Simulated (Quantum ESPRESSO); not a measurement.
# CsBr (Pm-3m): a worked LO-TO splitting

How high does the longitudinal optical mode of CsBr (Pm-3m) lie, given the transverse one, the Born charge and ε∞?

Method: DFT LDA, scalar-relativistic, plane waves, PseudoDojo norm-conserving pseudopotentials, in Quantum ESPRESSO 7.5.

The database entry behind the starting cell differs from later determinations by our own check (0.1 to 0.3 % short, probably kX units), so it need not match the best structure at ambient conditions.

### Step 1. The relaxed structure

Symmetry: Pm-3m, No. 221, cubic system. Conventional cell: a = 4.138 Å, b = 4.138 Å, c = 4.138 Å, α = 90.00°, β = 90.00°, γ = 90.00°. Cs has 8 Br at 3.58 Å nearest. Nearest to Br lie 8 Cs at 3.58 Å. Farther neighbours and most contacts between anions are not listed.

As a file:

```
Cs Br
1.0
     4.13761    0.00000    0.00000
     0.00000    4.13761    0.00000
     0.00000    0.00000    4.13761
Cs Br
1 1
Cartesian
  0.0000 0.0000 0.0000
  2.0688 2.0688 2.0688
```

This is the cell after its relaxation at this level of theory, not the database cell from which that began.

### Step 2. What the response run gave

A linear-response run on the relaxed cell, with the response to an electric field; only its zone-centre results are used. Cutoff 53 Ry, k mesh 8×8×8.

Log:

```text
[banners, grids, parts of the stress and lines that vanish by symmetry left out]
Program PHONON v.7.5
     Reading xml data from directory:

[...]
Exchange-correlation= PW
                           (   1   4   0   0   0   0   0)
[...]
(  10 q-points):
[...]
kinetic-energy cut-off    =      53.0000  Ry
     charge density cut-off    =     212.0000  Ry
     convergence threshold     =      1.0E-18
[...]
Exchange-correlation= PW
                           (   1   4   0   0   0   0   0)
[...]
q = (   0.0000000   0.0000000   0.0000000 )
     49 Sym.Ops. (with q -> -q+G )
     G cutoff =  328.3010  (  24885 G-vectors)     FFT grid: ( 40, 40, 40)
     number of k points=    35
[...]
Mode symmetry, O_h (m-3m)  point group:
[...]
Dielectric constant
[...]
End of electric fields calculation
          Dielectric constant in cartesian axis
          (       3.387011276       0.000000000      -0.000000000 )
          (      -0.000000000       3.387011276       0.000000000 )
          (       0.000000000       0.000000000       3.387011276 )
          Effective charges (d Force / dE) in cartesian axis without acoustic sum rule applied (asr)
           atom    1  Cs    Mean Z*:        1.33101
      Ex  (        1.33101       -0.00000        0.00000 )
      Ey  (        0.00000        1.33101       -0.00000 )
      Ez  (       -0.00000        0.00000        1.33101 )
           atom    2  Br    Mean Z*:       -1.33240
      Ex  (       -1.33240        0.00000        0.00000 )
      Ey  (        0.00000       -1.33240       -0.00000 )
      Ez  (        0.00000       -0.00000       -1.33240 )
          Effective charges Sum: Mean:       -0.00138
[...]
Effective charges (d Force / dE) in cartesian axis with asr applied:
           atom    1  Cs    Mean Z*:        1.33171
[...]
atom    2  Br    Mean Z*:       -1.33171
[...]
Representation #   1 modes #   1   2   3
[...]
End of self-consistent calculation
     Convergence has been achieved
     Representation #   2 modes #   4   5   6
[...]
End of self-consistent calculation
     Convergence has been achieved
[...]
Dielectric constant in cartesian axis
          (       3.387011276       0.000000000      -0.000000000 )
          (      -0.000000000       3.387011276       0.000000000 )
          (       0.000000000       0.000000000       3.387011276 )
          Effective charges (d Force / dE) in cartesian axis without acoustic sum rule applied (asr)
           atom    1  Cs    Mean Z*:        1.33101
[...]
freq (   4-   4) =         64.3  [cm-1]   --> B_1u X_2' M_2'
     freq (   5-   6) =         93.3  [cm-1]   --> E_u  X_5' M_5'
[...]
Mode symmetry, C_3v (3m)   point group:
[...]
q = (    0.250000000   0.250000000   0.250000000 )
[...]
Mode symmetry, C_3v (3m)   point group:
     freq (   1-   2) =         45.9  [cm-1]   --> E    L_3
     freq (   3-   3) =         65.1  [cm-1]   --> A_1  L_1
     freq (   4-   5) =         84.3  [cm-1]   --> E    L_3
     freq (   6-   6) =         86.3  [cm-1]   --> A_1  L_1
[...]
Mode symmetry, C_2v (mm2)  point group:
[...]
Convergence has been achieved
[...]
Convergence has been achieved
[...]
q = (    0.250000000   0.250000000  -0.500000000 )
[...]
Mode symmetry, C_2v (mm2)  point group:
     freq (   1-   1) =         50.9  [cm-1]   --> A_1  D_1  S_1
     freq (   2-   2) =         55.4  [cm-1]   --> B_1  D_3  S_3
     freq (   3-   3) =         58.4  [cm-1]   --> B_2  D_4  S_4
     freq (   4-   4) =         79.1  [cm-1]   --> A_2  D_2  S_2
     freq (   5-   5) =         83.8  [cm-1]   --> B_2  D_4  S_4
     freq (   6-   6) =         91.4  [cm-1]   --> A_1  D_1  S_1
[...]
Mode symmetry, C_4v (4mm)  point group:
[...]
Representation #   1 mode #   1
[...]
Convergence has been achieved
     Representation #   2 mode #   2
[...]
Convergence has been achieved
     Representation #   3 modes #   3   4
[...]
Convergence has been achieved
     Representation #   4 modes #   5   6
[...]
Convergence has been achieved
[...]
q = (    0.250000000  -0.500000000  -0.500000000 )
[...]
freq (    5) =       2.713433 [THz] =      90.510381 [cm-1]
     freq (    6) =       2.713433 [THz] =      90.510381 [cm-1]
[...]
Mode symmetry, C_4v (4mm)  point group:
     freq (   1-   1) =         54.3  [cm-1]   --> A_1  G_1 D_1
     freq (   2-   3) =         55.8  [cm-1]   --> E    G_5 D_5
     freq (   4-   4) =         77.9  [cm-1]   --> B_2  G_4 D_2'
     freq (   5-   6) =         90.5  [cm-1]   --> E    G_5 D_5
[...]
Mode symmetry, O_h (m-3m)  point group:
[...]
Representation #   1 modes #   1   2   3
[...]
End of self-consistent calculation
     Convergence has been achieved
     Representation #   2 modes #   4   5   6
[...]
End of self-consistent calculation
     Convergence has been achieved
[...]
q = (   -0.500000000  -0.500000000  -0.500000000 )
[...]
freq (    1) =       1.878168 [THz] =      62.648947 [cm-1]
     freq (    2) =       1.878168 [THz] =      62.648947 [cm-1]
     freq (    3) =       1.878168 [THz] =      62.648947 [cm-1]
     freq (    4) =       2.604158 [THz] =      86.865362 [cm-1]
     freq (    5) =       2.604158 [THz] =      86.865362 [cm-1]
     freq (    6) =       2.604158 [THz] =      86.865362 [cm-1]
[...]
Mode symmetry, O_h (m-3m)  point group:
     freq (   1-   3) =         62.6  [cm-1]   --> T_1u G_15  G_4-
     freq (   4-   6) =         86.9  [cm-1]   --> T_2g G_25' G_5+

   JOB DONE.
```

| quantity | value |
| --- | --- |
| cell volume Ω (Å³) | 70.835 |
| mass of Cs (u) | 132.905 |
| mass of Br (u) | 79.904 |
| Born charge of Cs, raw (e) | 1.331 |
| Born charge of Br, raw (e) | -1.332 |
| ε∞ | 3.387 |
| ω(TO) after the sum rule (cm⁻¹) | 81.7 |

### Step 3. The calculation

The charges must sum to zero over the cell; taking off their mean, -0.001 e, leaves Z* = 1.332 e on Cs. In the polar mode Cs moves against Br, so the reduced mass is μ = 132.91 × 79.90 / 212.81 = 49.902 u.

A longitudinal wave builds up a field that adds to the restoring force: ω(LO)² = ω(TO)² + 4π Z*² / (μ Ω ε∞), in Hartree atomic units. With μ = 90966 electron masses and Ω = 478.02 bohr³ the second term is 1.5132e-07 Ha², or 7289 cm⁻² (1 Ha = 219474.6 cm⁻¹).

So ω(LO) = √(6680 + 7289) = 118.2 cm⁻¹, and by the Lyddane-Sachs-Teller relation ε₀ = ε∞ (ω(LO)/ω(TO))² = 7.08.

### Step 4. Check against the program

The analysis program adds the same non-analytic term to the full matrix, here for q along (1 0 0).

Log:

```text
[banner, memory and clock lines left out]
Program DYNMAT v.7.5

     Reading Dynamical Matrix from file x.dyn1
     ...Force constants read
     ...epsilon and Z* read

     Polarizability (A^3 units)
     multiply by 0.556895 for Clausius-Mossotti correction
        13.455261   -0.000000    0.000000
         0.000000   13.455261    0.000000
        -0.000000    0.000000   13.455261

     IR activities are in (D/A)^2/amu units

# mode   [cm-1]    [THz]      IR
    1     -0.00   -0.0000    0.0000
    2     -0.00   -0.0000    0.0000
    3      0.00    0.0000    0.0000
    4     81.73    2.4502    0.8199
    5     81.73    2.4502    0.8199
    6    118.19    3.5432    0.8199
```

ε₀ comes from the program's run without a direction of q.

| quantity | by hand | program |
| --- | --- | --- |
| ω(LO) (cm⁻¹) | 118.2 | 118.2 |
| ε₀ | 7.08 | 7.08 |

### Step 5. Outcome

```yaml
to_mode: 81.73 cm⁻¹
lo_mode: 118.2 cm⁻¹
static_dielectric_constant: 7.083
```

**Reading.** The LO mode of CsBr (Pm-3m) lies at 118 cm⁻¹, 36 cm⁻¹ above the TO mode; the formula meets the program within 0.1 cm⁻¹, as it must for a cubic crystal with one polar mode. ω(LO)² − ω(TO)² goes with Z*²/ε∞: an error of 5 % in ε∞ would move the LO mode by 1.5 cm⁻¹, and semilocal functionals tend to overestimate ε∞. These are harmonic values at zero temperature, at the volume of this functional, for the structure held cubic; stability elsewhere in the zone is no part of this calculation.

Wall times in the study that this comes from, which may hold more runs than are used here (LDA, CsBr, 2 atoms, k-mesh 8×8×8, cutoff 53 Ry), on shared hosts:

| program | run | q-mesh | hardware | runs | wall time |
| --- | --- | --- | --- | --- | --- |
| Quantum ESPRESSO's pw.x | SCF | – | 4 MPI ranks of Arm Neoverse V1 | 1 | 7.5 s |
| Quantum ESPRESSO's ph.x | phonons by linear response | 4×4×4 | 4 MPI ranks of Arm Neoverse V1 | 1 | 38 min |
| Quantum ESPRESSO's dynmat.x | zone-centre modes, IR and Raman | – | 1 thread of Arm Neoverse V1 | 2 | 0.44 to 0.45 s each |

Each time is that of one step. Some steps read the files of earlier runs, which need not all be listed here.

[Host names and launcher messages were left out of these logs when they were recorded.]

[Logs are printed without paths, hosts, clocks, repeated set-up lines and the standing remarks that a program may print on its own settings, such as how far it seeks lower states.]

[Hosts, paths, dates, database ids (printed as entryN), source tags and the programs' standing remarks are cut or masked in the printed files.]
